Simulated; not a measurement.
Planning a run of the program on SiO2 (Quartz). The input:

```yaml
crystal:
  lattice:
    - [4.9158, 0.0, 0.0]
    - [-2.4579, 4.2572076799, 0.0]
    - [0.0, 0.0, 5.4091]
  atoms:
    - { symbol: Si, position: [0.5342609529, 0.0, 0.3333333333] }
    - { symbol: Si, position: [0.0, 0.5342609529, 0.6666666667] }
    - { symbol: Si, position: [0.4657390471, 0.4657390471, 0.0] }
    - { symbol: O, position: [0.1356863915, 0.4100496288, 0.8873263079] }
    - { symbol: O, position: [0.5899503712, 0.7256367627, 0.2206596412] }
    - { symbol: O, position: [0.2743632373, 0.8643136085, 0.5539929746] }
    - { symbol: O, position: [0.4100496288, 0.1356863915, 0.1126736921] }
    - { symbol: O, position: [0.7256367627, 0.5899503712, 0.7793403588] }
    - { symbol: O, position: [0.8643136085, 0.2743632373, 0.4460070254] }
kpoints:
  mp_grid: { grid: [6, 6, 2] }
hamiltonian:
  xc: pbe
  pseudopotentials: { kind: paw, paw: { folder: soft_1 } }
scf:
  occupations: { method: fixed }
gw:
  n_empty_bands: 425
  ecut_chi: 140
  qp_bands: [v3, c3]
  qp_kpoints: band_edges
  screening: { model: contour_deformation }
```

```sh
dft run input.yaml --threads 4 --pin off --max-ram 138240MiB --backend cuda --events-out ev --progress --plain --runs-dir out --devices 1 --max-vram 26GiB
```

**Question.** Estimate wall time and host memory on 1 × NVIDIA H100 80GB HBM3 (shared by 3 runs) with 4 threads of AMD EPYC 7R13 (Zen 3), shared host.

It took 33 s; on shared hardware allow 17 s to 66 s. Peak host memory was 1.7 GiB. The sizes that set the cost: 2209 plane waves a state, 14 irreducible k points, 449 bands summed, 419 plane waves in the screening and 8 SCF cycles.

The screening grows as filled bands × empty bands × pairs of k points, times the square of the screening basis for the matrix.

[Paths, hosts, dates, memory and timing lines, banners, echoed tables and standing remarks are left out of the program output.]

[Logs are printed without paths, hosts, clocks, repeated set-up lines and the standing remarks that a program may print on its own settings, such as how far it seeks lower states.]

[Runs of the session that timed out or met a known fault of the program may be left out.]

[Cells called generated may have been cut or substituted from an entry of the Crystallography Open Database or the Materials Project.]

[Hosts, paths, dates, database ids (printed as entryN), source tags and the programs' standing remarks are cut or masked in the printed files.]
